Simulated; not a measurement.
# V_I in MgI2 (P-3m1), charge 0

Aim: the structure, spin and electronic states of V_I in MgI2 (P-3m1) with charge 0. The model is a cell of 54 host atoms with 1 I taken out.

Program: an electronic-structure code. Level of theory: plane-wave PAW DFT, PBEsol and PBEsol with spin-orbit coupling; relaxation and single points of a defect supercell. Results are calculated unless marked as measured.

## (1) Set-up

The cell holds 53 atoms: 18 Mg and 35 I. Cell: a = 12.389 Å, b = 12.389 Å, c = 14.051 Å, α = 90.0°, β = 90.0°, γ = 120.0°. It derives from MgI2 (space group P-3m1). Nearest the centre at fractional (0.556, 0.444, 0.381): Mg45 at 2.91 Å, Mg51 at 2.91 Å, Mg27 at 2.91 Å, I23 at 4.10 Å, I46 at 4.10 Å, I28 at 4.10 Å, I21 at 4.13 Å, I44 at 4.13 Å.

Structure file:

```xyz
53
Lattice="12.3894 0.0000 0.0000 -6.1947 10.7295 0.0000 0.0000 0.0000 14.0514" Properties=species:S:1:pos:R:3 pbc="T T T"
Mg    0.0000    0.0000    0.0000
I     0.0000    2.3843    1.6689
I     2.0649    1.1922    5.3568
Mg    0.0000    0.0000    7.0257
I     0.0000    2.3843    8.6946
I     2.0649    1.1922   12.3824
Mg   -2.0649    3.5765    0.0000
I    -2.0649    5.9608    1.6689
I     0.0000    4.7687    5.3568
Mg   -2.0649    3.5765    7.0257
I    -2.0649    5.9608    8.6946
I     0.0000    4.7687   12.3824
Mg   -4.1298    7.1530    0.0000
I    -4.1298    9.5373    1.6689
I    -2.0649    8.3452    5.3568
Mg   -4.1298    7.1530    7.0257
I    -4.1298    9.5373    8.6946
I    -2.0649    8.3452   12.3824
Mg    4.1298    0.0000    0.0000
I     4.1298    2.3843    1.6689
I     6.1947    1.1922    5.3568
Mg    4.1298    0.0000    7.0257
I     4.1298    2.3843    8.6946
I     6.1947    1.1922   12.3824
Mg    2.0649    3.5765    0.0000
I     2.0649    5.9608    1.6689
Mg    2.0649    3.5765    7.0257
I     2.0649    5.9608    8.6946
I     4.1298    4.7687   12.3824
Mg    0.0000    7.1530    0.0000
I     0.0000    9.5373    1.6689
I     2.0649    8.3452    5.3568
Mg    0.0000    7.1530    7.0257
I     0.0000    9.5373    8.6946
I     2.0649    8.3452   12.3824
Mg    8.2596    0.0000    0.0000
I     8.2596    2.3843    1.6689
I    10.3245    1.1922    5.3568
Mg    8.2596    0.0000    7.0257
I     8.2596    2.3843    8.6946
I    10.3245    1.1922   12.3824
Mg    6.1947    3.5765    0.0000
I     6.1947    5.9608    1.6689
I     8.2596    4.7687    5.3568
Mg    6.1947    3.5765    7.0257
I     6.1947    5.9608    8.6946
I     8.2596    4.7687   12.3824
Mg    4.1298    7.1530    0.0000
I     4.1298    9.5373    1.6689
I     6.1947    8.3452    5.3568
Mg    4.1298    7.1530    7.0257
I     4.1298    9.5373    8.6946
I     6.1947    8.3452   12.3824
```

Screening for the image-charge correction: ε∞ = (4.46, 4.46, 3.81), ε0 = (8.67, 8.67, 4.48), computed on the host (DFPT, PBEsol).

The cell's shortest repeat is 12.4 Å.

The run is spin-polarised, with the moment locked to 1 μB.

## (2) Relaxing the atoms, PBEsol

Random displacements of about 0.05 Å break the site symmetry at the start, so that the relaxation can reach a distorted minimum if there is one. Forces are taken at one point at (¼, ¼, ¼). The electron count is odd, so at least one spin is unpaired; this run locks the moment at 1 μB.

q0_M1.relax/input.yaml

```yaml
crystal:
  lattice:
    - [4.12978682, 3.0e-08, 0.0]
    - [-2.06489344, 3.57650028, 0.0]
    - [0.0, 0.0, 7.02568695]
  atoms:
    - { symbol: Mg, position: [0.0, 0.0, 0.0] }
    - { symbol: I, position: [0.333333, 0.666667, 0.237548] }
    - { symbol: I, position: [0.666667, 0.333333, 0.762452] }
  supercell: [3, 3, 2]
  defects: [{ vacancy: 26 }]
basis:
  ecutwfc: 420
  xc_grid: 2
hamiltonian:
  xc: pbesol
  pseudopotentials: { kind: paw, paw: { folder: soft_1 }, xc_functional: pbe }
kpoints:
  mp_grid: { grid: [1, 1, 1], shift: [0.25, 0.25, 0.25] }
magnetization:
  spin_polarized: true
  initial_magnetization: 1
  spin_locking: { lock_magnetization: hard }
scf:
  occupations: { method: fixed }
  max_iter: 100
output:
  forces: true
  charged_corrections:
    epsilon: [4.46, 4.46, 3.81]
    static_epsilon: [8.67, 8.67, 4.48]
    defect_position: [0.555556, 0.444444, 0.381227]
relax:
  f_tol: 0.02
  max_steps: 60
  random_displacement: { amplitude: 0.05, seed: 2010 }
checkpoint:
  write: "../q0_M1.relax.run"
  compress: false
  write_wavefunctions: true
  write_every: 100000
```

On the command line:

```bash
$ dft run input.yaml --threads 5 --pin off --max-ram 65945MiB --backend cuda --events-out ev --progress --plain --runs-dir out
```

Numbers of over 12 decimals in the logs are rounded to 6 here.

Output:

```text
[... repeated set-up lines and file paths are left out, and long positions are rounded to six places ...]
Engine: dft, x86_64-unknown-linux-gnu
Pseudopotentials: kind: paw
Pseudopotential: Mg, paw, valence charge 10, recommended cutoff 420 eV (normal), soft_1/Mg.paw
Pseudopotential: I, paw, valence charge 17, recommended cutoff 420 eV (normal), soft_1/I.paw
Functional definition: PBEsol
  exchange = pbesol_x
  correlation = pbesol_c
device memory: the entry about to start is reckoned to put 10.3 GiB on a device that reports 70.6 GiB free
GPU FFT provider: cuFFT
GPU libraries: cuBLAS 13.8.2, cuFFT 12.4.0, cuSOLVER 12.3.4
Crystal: 53 atoms, lattice volume = 1867.872 Å³
Basis set: ecut = 420 eV, 36557 PW (Γ), exchange–correlation on 180×180×192 points (8 copies of the dense FFT grid, shifted against one another)
Bands: 466, of which v1, the nominal top of the filled ones, is band 388 counted from 1 (387 counted from 0)
Symmetry: 1 space group operations
k-points: 1
Non-local potential: Mg, projectors of the file, l = 0: 3, l = 1: 2, l = 2: 1
Non-local potential: I, projectors of the file, l = 0: 2, l = 1: 2, l = 2: 2, l = 3: 1
PAW form: soft (Blöchl's): semilocal exchange-correlation on the pseudo side does not see the compensation charge
PAW frozen core: Mg, regenerated for the run's functional, and the local potential with it (the file was generated under x = pbe(κ = 0.804, μ = 0.219515), c = pbe(β = 0.066725))
PAW frozen core: I, regenerated for the run's functional, and the local potential with it (the file was generated under x = pbe(κ = 0.804, μ = 0.219515), c = pbe(β = 0.066725))
PAW one-centre angular grid: Mg, 110 points (default); XC on 64 Gauss nodes
PAW one-centre angular grid: I, 590 points (default); XC on 64 Gauss nodes
Starting moments: Σ|m| = 1 μB on 53 of 53 sites
Initial wavefunctions: pseudopotential atomic-orbital guess
GPU buffer pool allocated for 777600 grid points (all kernels)
GPU transforms: local potential and band sums: pruned to the plane-wave sphere, on 81×81×96
Functional: x = pbesol(κ = 0.804, μ = 0.123457), c = pbesol(β = 0.046)
SCF iter   1: F=—  HF=-294624.781221 eV  |F-HF|=—  |Δ(HF+E_count)|=         —  Δρ=2.08e-2 (↑1.97e-2 ↓2.08e-2)  dr2=7.39e1  dr2_m=4.22e-2  M=1.000 μB ∫|m|=1.016 μB  β_m=0.30  ethr=3.10e-3  ⟨swp⟩=5.0  Hψ=3382  notcnv=0  defer=144
preconditioner: auto → Resta (q_TF=auto, 2.356 Å⁻¹)  ε∞=3.2  [insulator: Δε(μ)=0.646 eV  Ē_g=9.730 eV  n_scr=406 (ndim 8)  ℏωp=14.4 eV  f_vac=0.105  ε∞_Penn≈3.2]
spin=Collinear: Resta preconditioning applied to the charge; magnetization (m = ρ↑ − ρ↓) channel mixes plain (no charge-response kernel on spin).
SCF iter   2: F=—  HF=-294610.682124 eV  |F-HF|=—  |Δ(HF+E_count)|=    1.41e1  Δρ=1.28e-2 (↑1.19e-2 ↓1.28e-2)  dr2=2.21e1  dr2_m=2.31e-2  M=1.000 μB ∫|m|=1.019 μB  β_m=0.47  ethr=3.10e-3  ⟨swp⟩=3.0  Hψ=1257  notcnv=0  defer=143
SCF iter   3: F=—  HF=-294605.335250 eV  |F-HF|=—  |Δ(HF+E_count)|=    5.35e0  Δρ=3.59e-3 (↑3.32e-3 ↓3.59e-3)  dr2=7.91e-1  dr2_m=2.69e-3  M=1.000 μB ∫|m|=1.034 μB  β_m=0.71  ethr=2.85e-3  ⟨swp⟩=3.5  Hψ=1035  notcnv=0  defer=146
SCF iter   4: F=—  HF=-294605.387894 eV  |F-HF|=—  |Δ(HF+E_count)|=   5.26e-2  Δρ=7.87e-4 (↑7.78e-4 ↓7.87e-4)  dr2=1.28e-1  dr2_m=4.98e-5  M=1.000 μB ∫|m|=1.043 μB  β_m=0.75  ethr=1.02e-4  ⟨swp⟩=3.5  Hψ=1833  notcnv=0  defer=153
SCF iter   5: F=—  HF=-294605.372185 eV  |F-HF|=—  |Δ(HF+E_count)|=   1.57e-2  Δρ=2.37e-4 (↑2.37e-4 ↓2.35e-4)  dr2=8.18e-3  dr2_m=5.01e-6  M=1.000 μB ∫|m|=1.043 μB  β_m=0.82  ethr=1.65e-5  ⟨swp⟩=4.0  Hψ=1013  notcnv=0  defer=153
SCF iter   6: F=—  HF=-294605.378711 eV  |F-HF|=—  |Δ(HF+E_count)|=   6.53e-3  Δρ=6.78e-5 (↑6.72e-5 ↓6.78e-5)  dr2=1.14e-3  dr2_m=2.99e-7  M=1.000 μB ∫|m|=1.042 μB  β_m=0.91  ethr=1.06e-6  ⟨swp⟩=3.5  Hψ=1220  notcnv=0  defer=153
SCF iter   7: F=—  HF=-294605.379353 eV  |F-HF|=—  |Δ(HF+E_count)|=   6.42e-4  Δρ=2.17e-5 (↑2.17e-5 ↓2.16e-5)  dr2=9.38e-5  dr2_m=1.50e-7  M=1.000 μB ∫|m|=1.042 μB  β_m=0.95  ethr=1.47e-7  ⟨swp⟩=3.0  Hψ=1005  notcnv=0  defer=153
SCF iter   8: F=—  HF=-294605.379321 eV  |F-HF|=—  |Δ(HF+E_count)|=   3.26e-5  Δρ=9.19e-6 (↑9.19e-6 ↓8.68e-6)  dr2=1.37e-5  dr2_m=1.48e-8  M=1.000 μB ∫|m|=1.042 μB  β_m=0.91  ethr=1.29e-9  ⟨swp⟩=5.5  Hψ=2812  notcnv=0
SCF iter   9: F=-294605.379328 eV  HF=-294605.379327 eV  |F-HF|=1.20e-6  |Δ(HF+E_count)|=   6.38e-6  Δρ=3.14e-6 (↑3.14e-6 ↓2.84e-6)  dr2=1.33e-6  dr2_m=2.55e-9  M=1.000 μB ∫|m|=1.042 μB  ethr=1.29e-9  ⟨swp⟩=4.5  Hψ=2503  notcnv=0
SCF 1 converged in 9 iterations: F = -294605.379328 eV  dr2 = 1.33e-6
  greatest PAW one-centre occupation: 1.000 electrons in one spin orbital (limit 2), on the Mg atom at site 44 (counted from 0), in its partial waves of l = 0
relax step   1: F+E_penalty+E_count = -294605.37932821 eV  Δ(F+E_penalty+E_count) = +0.000e0 eV  max|allowed force component| = 3.558e-1 eV/Å  Δτ_max = 0.0000 Å  (9 SCF iters, dr2 threshold 1.00e-5 eV, accepted)
[... the SCF cycles and remarks between the steps are left out from here to the last step ...]
relax step   2: F+E_penalty+E_count = -294605.57324456 eV  Δ(F+E_penalty+E_count) = -1.939e-1 eV  max|allowed force component| = 1.510e-1 eV/Å  Δτ_max = 0.1425 Å  (6 SCF iters, dr2 threshold 7.91e-6 eV, accepted)
relax step   3: F+E_penalty+E_count = -294605.65175952 eV  Δ(F+E_penalty+E_count) = -7.851e-2 eV  max|allowed force component| = 3.048e-2 eV/Å  Δτ_max = 0.0776 Å  (6 SCF iters, dr2 threshold 1.43e-6 eV, accepted)
SCF iter   1: F=—  HF=-294605.650054 eV  |F-HF|=—  |Δ(HF+E_count)|=         —  Δρ=2.00e-4 (↑1.83e-4 ↓2.00e-4)  dr2=1.67e-3  dr2_m=5.11e-6  M=1.000 μB ∫|m|=1.042 μB  β_m=0.30  ethr=2.36e-6  ⟨swp⟩=6.0  Hψ=1924  notcnv=0  defer=153
SCF iter   2: F=—  HF=-294605.649839 eV  |F-HF|=—  |Δ(HF+E_count)|=   2.14e-4  Δρ=1.43e-4 (↑1.30e-4 ↓1.43e-4)  dr2=7.89e-4  dr2_m=2.62e-6  M=1.000 μB ∫|m|=1.042 μB  β_m=0.63  ethr=2.16e-7  ⟨swp⟩=1.5  Hψ=1037  notcnv=0  defer=153
SCF iter   3: F=—  HF=-294605.650130 eV  |F-HF|=—  |Δ(HF+E_count)|=   2.91e-4  Δρ=1.19e-5 (↑1.15e-5 ↓1.19e-5)  dr2=8.94e-6  dr2_m=1.93e-8  M=1.000 μB ∫|m|=1.042 μB  β_m=0.74  ethr=1.02e-7  ⟨swp⟩=2.0  Hψ=1561  notcnv=0  defer=153
SCF iter   4: F=—  HF=-294605.653202 eV  |F-HF|=—  |Δ(HF+E_count)|=   3.07e-3  Δρ=3.05e-6 (↑3.02e-6 ↓3.05e-6)  dr2=8.58e-7  dr2_m=1.13e-9  M=1.000 μB ∫|m|=1.042 μB  β_m=0.86  ethr=1.15e-9  ⟨swp⟩=2.5  Hψ=1562  notcnv=0  defer=153
SCF iter   5: F=—  HF=-294605.653202 eV  |F-HF|=—  |Δ(HF+E_count)|=   2.61e-7  Δρ=9.40e-7 (↑9.28e-7 ↓9.40e-7)  dr2=2.01e-7  dr2_m=2.12e-10  M=1.000 μB ∫|m|=1.042 μB  β_m=0.84  ethr=1.29e-11  ⟨swp⟩=4.5  Hψ=2867  notcnv=0
SCF iter   6: F=-294605.653202 eV  HF=-294605.653202 eV  |F-HF|=2.21e-9  |Δ(HF+E_count)|=   1.46e-9  Δρ=3.34e-7 (↑3.34e-7 ↓3.28e-7)  dr2=2.32e-8  dr2_m=3.59e-11  M=1.000 μB ∫|m|=1.042 μB  ethr=1.29e-11  ⟨swp⟩=4.0  Hψ=2503  notcnv=0
SCF 4 converged in 6 iterations: F = -294605.653202 eV  dr2 = 2.32e-8
relax step   4: F+E_penalty+E_count = -294605.65320213 eV  Δ(F+E_penalty+E_count) = -1.443e-3 eV  max|allowed force component| = 1.742e-2 eV/Å  Δτ_max = 0.0095 Å  (6 SCF iters, accepted)
NSCF: frozen V_eff on 1 k-points
the band table was solved once a step of the walk had ended and its energy, with any forces and stress, was formed, with the checks that follow a solve (5521 applications of the Hamiltonian). They found nothing against the state; [...]
SCF converged after 6 iterations
Stability checked in part: among states of this total moment the steps that led to this state did not find it unstable. No probe was made; neither looks for a lower state of another moment (fixed_total_moment; see scf.lower_state_search)
Magnetization: 1.0000 μB (388.0000 up, 387.0000 down)
Absolute magnetization: 1.0352 μB (∫|ρ↑−ρ↓|, with the PAW one-centre terms)
Spin contamination: 0.0022 ħ² per cell (⟨S²⟩ above its minimum at these occupations)
Per-site moments (μB) at R_I (Å): [(0.000162404, 1.199226), (0.0001271, 1.199623), (0.010740, 1.199126), [... 50 left out ...]
Free energy (F): -294605.653202 eV
Harris-Foulkes:  -294605.653202 eV  (|F-HF|=2.21e-9)
Internal energy: -294605.653202 eV  (E = F + TS)
E sigma→0 (E₀):  -294605.653202 eV
Fermi energy:    6.778237 (↑ 6.778237, ↓ 4.312695) eV
--- Per-component energies (eV) ---
  E_band       = -20129.086555
  E_kinetic    = 6851.417662
  E_local      = -114811.338754  (includes V_loc(G=0)·N_el)
  E_nonlocal   = 7657.404401
  E_hartree    = 48505.207636
  E_xc         = -4224.624075
  E_vxc        = -4494.780348  (∫ρ·V_xc dr)
  E_paw        = -169885.154042  (= ΣΔE_a)
  E_vpaw       = -12342.113678  (= ΣTr[D̂ρ^β])
  E_aug_tail   = -0.089262  (compensation charges beyond the density's cutoff)
  E_ewald      = -68713.961046
  E_core_change = 15.484277  (= ΣΔE_core)
  E_smearing   = -0.000000  (= −TS)
  E_closure    = 0.000000  (closes the sum)
  Σ components = -294605.653202   (vs F -294605.653202, Δ=0.00e0)
--- Forces (eV/Å), atoms counted from 1 ---
  atom   1  Mg    -0.00503148    -0.00189093    -0.00436470
  atom   2  I     -0.00016863     0.00389997    -0.00292280
  atom   3  I      0.00112118     0.00134354    -0.00220235
  [... 17 atoms left out ...]
  atom  21  I      0.00137486     0.00333772     0.00196065
  [... 1 atom left out ...]
  atom  23  I      0.00468640     0.00043718     0.00367993
  [... 3 atoms left out ...]
  atom  27  Mg    -0.00387654     0.00319414    -0.00433562
  atom  28  I      0.00030788    -0.00100495     0.00631577
  [... 15 atoms left out ...]
  atom  44  I     -0.00437852     0.00272864    -0.00131180
  atom  45  Mg     0.00281909    -0.00610897     0.00155532
  atom  46  I     -0.00120335     0.00261300     0.00200219
  [... 3 atoms left out ...]
  atom  50  I      0.00203958    -0.00322328    -0.00099120
  atom  51  Mg    -0.00319523    -0.00348754     0.00212238
  [... 2 atoms left out ...]
  max |Σ_I F_I| component: 3.97e-5 eV/Å
--- Band table (eV) ---
  k-point 0 ↑: bands = ["-70.3575", "-70.3482", "-70.3260", "-70.3126", [... 458 left out ...] "11.6565", "11.6727", "11.6957", "11.7454"]
  k-point 0 ↓: bands = ["-70.3431", "-70.3328", "-70.3260", "-70.3122", [... 458 left out ...] "11.6738", "11.6885", "11.7137", "11.7579"]
--- Relaxed structure (4 steps of the walk, 4 accepted, 0 SCFs on fresh bases) ---
  F+E_penalty+E_count = -294605.65320213 eV   max|allowed force component| = 1.742e-2 eV/Å
  atoms:
    - { symbol: Mg, position: [0.000623, 0.000390, 0.000312] }
    - { symbol: I, position: [0.112010, 0.222166, 0.119297] }
    - { symbol: I, position: [0.226617, 0.115042, 0.381267] }
    [... 17 atoms left out ...]
    - { symbol: I, position: [0.554989, 0.115305, 0.380740] }
    [... 1 atom left out ...]
    - { symbol: I, position: [0.442939, 0.219030, 0.623017] }
    [... 3 atoms left out ...]
    - { symbol: Mg, position: [0.340646, 0.335796, 0.503760] }
    - { symbol: I, position: [0.444335, 0.555263, 0.623054] }
    [... 15 atoms left out ...]
    - { symbol: I, position: [0.884689, 0.444925, 0.380995] }
    - { symbol: Mg, position: [0.660760, 0.339525, 0.500662] }
    - { symbol: I, position: [0.780940, 0.556712, 0.623531] }
    [... 3 atoms left out ...]
    - { symbol: I, position: [0.884949, 0.773096, 0.381219] }
    - { symbol: Mg, position: [0.663562, 0.657850, 0.502989] }
    [... 2 atoms left out ...]
```

Run time: 10 s. Hardware: 1 × NVIDIA H100 80GB HBM3 with 5 threads of AMD EPYC 7R13 (Zen 3), shared host; peak memory 2.9 GiB.

Step by step:

| step | energy less that of the first step (eV) | largest force component (eV/Å) |
| --- | --- | --- |
| 1 | 0.0000 | 0.3558 |
| 2 | -0.1939 | 0.1510 |
| 3 | -0.2724 | 0.0305 |
| 4 | -0.2739 | 0.0174 |

The atoms that moved most (Å, from the sites as typed, ahead of the random displacement, the mean shift of all atoms taken out):

| atom | dx | dy | dz | length |
| --- | --- | --- | --- | --- |
| Mg45 | -0.116 | 0.068 | 0.008 | 0.135 |
| Mg51 | 0.012 | -0.093 | 0.040 | 0.102 |
| Mg27 | 0.071 | 0.028 | 0.051 | 0.092 |
| I46 | 0.027 | 0.014 | 0.065 | 0.072 |
| I32 | 0.032 | -0.064 | 0.003 | 0.072 |
| I23 | -0.003 | -0.032 | 0.058 | 0.067 |
| I9 | 0.064 | -0.005 | 0.008 | 0.065 |
| I21 | -0.038 | 0.047 | -0.008 | 0.061 |

The largest force component ends at 0.0174 eV/Å, within the tolerance of 0.02 eV/Å. The energy fell by 0.27 eV, counted from the randomly displaced start.

Neighbours of the ideal centre at the end:

| atom | distance (Å) |
| --- | --- |
| Mg45 | 2.811 |
| Mg51 | 2.858 |
| Mg27 | 2.878 |
| I32 | 4.055 |
| I9 | 4.061 |
| I21 | 4.074 |
| I44 | 4.075 |
| I50 | 4.076 |
| I3 | 4.078 |

(Continued in part 2 of 3.)

[Logs are printed without paths, hosts, clocks, repeated set-up lines and the standing remarks that a program may print on its own settings, such as how far it seeks lower states.]

[Hosts, paths, dates, database ids (printed as entryN), source tags and the programs' standing remarks are cut or masked in the printed files.]

[A defect's name tells the site on which it was built; relaxed atoms can leave that site.]

[For some hosts the program warned that the k-mesh of the response run may be too coarse for force constants and the static dielectric constant; such warnings are not shown here.]
